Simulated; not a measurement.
# The (110) face of CsCl-type AlNi (12-atom slab): surface electronic structure, part 3 of 3

How far below the vacuum do the levels of the (110) face of CsCl-type AlNi (12-atom slab) lie, and where along the normal do they sit?

From the literature, measured:
- Work function, clean surface: 4.81 eV (photoemission low-energy cutoff; clean sputtered and annealed single crystal). “The Static and Dynamic Lattice Changes Induced by Hydrogen Adsorption on NiAl(110)”, 2002, arxiv:cond-mat/0205623.
- Band energy, Sigma4 surface state at Gamma-bar against Fermi level, clean surface: -1.1 eV (ARUPS, normal emission, 17 eV photons; clean single crystal). “The Static and Dynamic Lattice Changes Induced by Hydrogen Adsorption on NiAl(110)”, 2002, arxiv:cond-mat/0205623.

DFT, PBEsol, plane-wave PAW, scalar-relativistic; PAW set soft_1.

So far, work function, upper face (eV): step 2 (relaxing the atoms) 4.88.

## Step 3: Layer-resolved bands, DOS and potential (continued)

The planar mean, electrostatic potential oscillates, so the rows of the table below give means over windows of 2.04 Å about each position, cut where the curve ends. Its maxima inside the range that stand out by 2 % of the span (Å: eV): 8.0: -6.99, 9.0: -1.96, 10.0: -7.08, 11.1: -1.90, 12.1: -7.15, 13.1: -1.62, 14.1: -7.15, 15.1: -1.90, 16.1: -7.08, 17.2: -1.96, 18.2: -6.99. Its minima: 7.7: -7.30, 8.4: -7.52, 9.7: -7.80, 10.5: -7.83, 11.8: -7.86, 12.4: -7.86, 13.8: -7.86, 14.4: -7.86, 15.7: -7.83, 16.4: -7.80, 17.7: -7.52, 18.5: -7.30.

From the Fermi level. Table of planar mean, electrostatic potential by z; means over each step:

```tsv
z (Å)	planar mean, electrostatic potential (eV)
1.02	4.84
3.06	4.84
5.10	4.76
7.14	-1.35
9.18	-5.84
11.22	-5.99
13.26	-5.84
15.30	-5.98
17.34	-5.81
19.38	0.556
21.42	4.80
23.46	4.84
25.50	4.84
```

The intensity has structure finer than the step of the table below, so its rows give means over 0.5 eV, whole bins alone (the curve runs from -12.8 to 1.43 eV). Peaks (eV: height): Al K-beta -3.58: 99.9; Al K-beta, E along x -3.58: 116, -0.38: 55.0; Al K-beta, E along y -3.67: 107, -1.88: 79.6; Al K-beta, E along z -2.88: 90.3; Al L2,3 -8.68: 52.8, -6.08: 99.1, -2.17: 27.4, -0.17: 24.5.

Shapes are the site's partial DOS without matrix elements, which overweights lines from ligand s bands. The intensity by emission energy less the core level's binding energy, zero at the Fermi level; means over each step; values in % of the unpolarised maximum:

```tsv
emission energy less the core level's binding energy (eV)	Al K-beta	Al K-beta, E along x	Al K-beta, E along y	Al K-beta, E along z	Al L2,3	Ni L-alpha
-12.5	0.856	0.887	0.852	0.829	0.0114	0.179
-12.0	1.09	1.12	1.08	1.07	0.0162	0.199
-11.5	1.54	1.57	1.50	1.56	0.0649	0.223
-11.0	2.97	2.93	2.80	3.17	5.91	0.252
-10.5	6.34	6.43	6.17	6.42	15.3	0.291
-10.0	11.4	11.6	11.0	11.8	25.8	0.343
-9.5	16.3	17.4	16.5	15.1	28.4	0.417
-9.0	21.9	22.3	21.1	22.2	33.1	0.523
-8.5	27.4	28.9	26.8	26.5	42.5	0.672
-8.0	31.6	33.7	31.6	29.6	44.9	0.893
-7.5	37.6	39.3	35.8	37.7	58.0	1.23
-7.0	41.5	44.0	40.6	39.8	68.3	1.73
-6.5	44.6	49.3	43.8	40.6	75.0	2.55
-6.0	51.1	56.1	49.0	48.2	93.1	4.00
-5.5	54.1	61.0	51.1	50.2	87.5	5.89
-5.0	59.2	65.4	57.9	54.3	70.4	7.91
-4.5	66.9	72.8	68.9	59.0	49.2	11.0
-4.0	87.3	96.6	95.5	69.7	39.8	18.5
-3.5	98.5	113	106	77.0	29.0	30.3
-3.0	93.4	100.0	94.5	85.9	10.7	44.8
-2.5	75.7	74.0	68.6	84.3	14.7	66.3
-2.0	71.6	54.4	76.3	84.2	22.9	95.0
-1.5	60.4	49.0	67.4	64.6	10.8	78.2
-1.0	54.3	40.0	66.6	55.9	8.85	40.0
-0.5	61.0	51.0	69.7	61.5	15.0	24.3
0.0	38.1	33.1	39.5	38.6	12.6	12.5
0.5	10.0	8.63	10.5	10.1	0.0461	4.62
1.0	4.45	3.90	4.76	4.48	0.0137	2.52
```

Broadened DOS, unweighted empty DOS against E, zero at the Fermi level; read off at these points:

```tsv
E (eV)	broadened DOS, unweighted empty DOS (states/eV/cell)
-0.93	4.3e-5
-0.82	3.2e-4
-0.72	0.00192
-0.62	0.00942
-0.53	0.0377
-0.42	0.124
-0.33	0.334
-0.23	0.751
-0.12	1.41
-0.03	2.26
0.07	3.11
0.17	3.79
0.28	4.18
0.38	4.31
0.47	4.25
0.68	3.89
0.78	3.68
0.88	3.47
0.97	3.26
1.07	3.06
1.18	2.85
1.27	2.67
1.38	2.53
1.48	2.46
1.57	2.46
1.68	2.53
1.77	2.70
1.88	2.95
1.98	3.26
2.08	3.57
```

Recipe: projected DOS times atomic cross section and asymmetry factor (linear light, 10° from the polarisation), occupied states only, Fermi edge at 20 K, a Lorentzian width of 0.2 eV growing by 0 eV per eV of binding energy, and a resolution of 0.15 eV. Each atom is damped by exp[−depth/(λ cos θ)], θ = 30° from the normal, λ from the universal curve. Curves are cut 10 eV under the photon energy, above any shell that the free atom's threshold puts out of reach, or at the lower edge of the window: 11.2 eV at 21.2 eV, 12.8 eV at 150 eV, 12.8 eV at 1486.7 eV, 12.8 eV at 5950 eV and 12.8 eV at 8047.8 eV. A star in tables and legends marks shells that hold the states left over by the projection (1.5 % of the filled ones), a stand-in for orbitals that the files don't project on. Matrix elements of the solid and inelastic losses aren't modelled, nor non-dipole terms, which matter above 3 keV.

Share of each shell in the spectrum's area (%), by photon energy:

```tsv
shell	21.2 eV	150 eV	1486.7 eV	5950 eV	8047.8 eV
Al 3s	8.6	1.0	7.1	27.8	31.5
Al 3p	2.5	1.3	1.3	1.0	0.8
Ni 4s	1.1	0.3	4.2	30.2	39.2
Ni 3d	86.5	97.4	87.0	40.2	27.7
```

Cross sections used, in Mb an electron:

```tsv
shell	21.2 eV	150 eV	1486.7 eV	5950 eV	8047.8 eV
Al 3s	0.15	0.028	3.5e-4	1.0e-5	4.3e-6
Al 3p	0.070	0.018	4.0e-5	3.1e-7	1.0e-7
Ni 4s	0.034	0.015	3.6e-4	1.9e-5	9.4e-6
Ni 3d	0.56	0.45	6.8e-4	3.0e-6	8.4e-7
```

Regions along c: top from 15.1 to 22.2 Å, middle from 11.1 to 15.1 Å.

The largest force component on a free atom is 0.021 eV/Å, so the atoms are at rest for these settings too. The work function differs by 0.04 eV from that of the relaxation's coarser mesh, a measure of the mesh error. The starting moments died away, so the state found is non-magnetic. At the Fermi level the DOS is 5.46 states/eV a cell, and on the broadened curves Ni 3d holds 52 % of the total there.

## Step 4: Results

- work function: 4.84 eV
- Ni 3d centre of the filled part above −10 eV, from the plotted curve, layer 1: -1.96 eV
- Ni 3d centre of the filled part above −10 eV, from the plotted curve, layer 3: -2.37 eV
- Ni 3d centre of the filled part above −10 eV, from the plotted curve, middle: -2.37 eV

The Fermi level of the (110) face of CsCl-type AlNi (12-atom slab) lies 4.84 eV below the vacuum. Only the strongest levels a point were stored, too few to count surface states. At 21.2 eV the valence spectrum has its highest listed peak within 10.8 eV at 1.9 eV (Ni 3d). At 1486.7 eV the valence spectrum has its highest listed peak within 12.4 eV at 1.9 eV (Ni 3d). The shell named is the one with most of the intensity, cross sections included, not always the one with most states there. In the main run, from 1486.7 eV towards hard X-rays the Ni 4s share grows by 35 points, as its cross section falls more slowly with photon energy than those of the shells it gains on. Against experiment, the work function is 4.84 eV here and 4.81 eV measured (“The Static and Dynamic Lattice Changes Induced by Hydrogen Adsorption on NiAl(110)”, 2002, arxiv:cond-mat/0205623), alike to 0.05 eV. The slab's own atoms span 10.3 Å, so bulk bands appear as a few quantum-well levels, and states of the two faces can mix.

Measured cost of the runs behind these results (PBEsol, spin-polarised, AlNi, 12 atoms, cutoff 420 eV), all on 4 threads of Intel Xeon 6975P-C (Granite Rapids), shared host:

| run | k-mesh | wall time |
| --- | --- | --- |
| relaxation of atoms | 10×8×1 | 72 s |
| SCF, states at listed k-points and DOS | 14×10×1 | 41 s |

[Logs are printed without paths, hosts, clocks, repeated set-up lines and the standing remarks that a program may print on its own settings, such as how far it seeks lower states.]

[Hosts, paths, dates, database ids (printed as entryN), source tags and the programs' standing remarks are cut or masked in the printed files.]

[Maps of the electrostatic potential energy from the program leave out the sawtooth potential of an applied field or a dipole correction, so their vacuum need not be flat; work functions include it.]
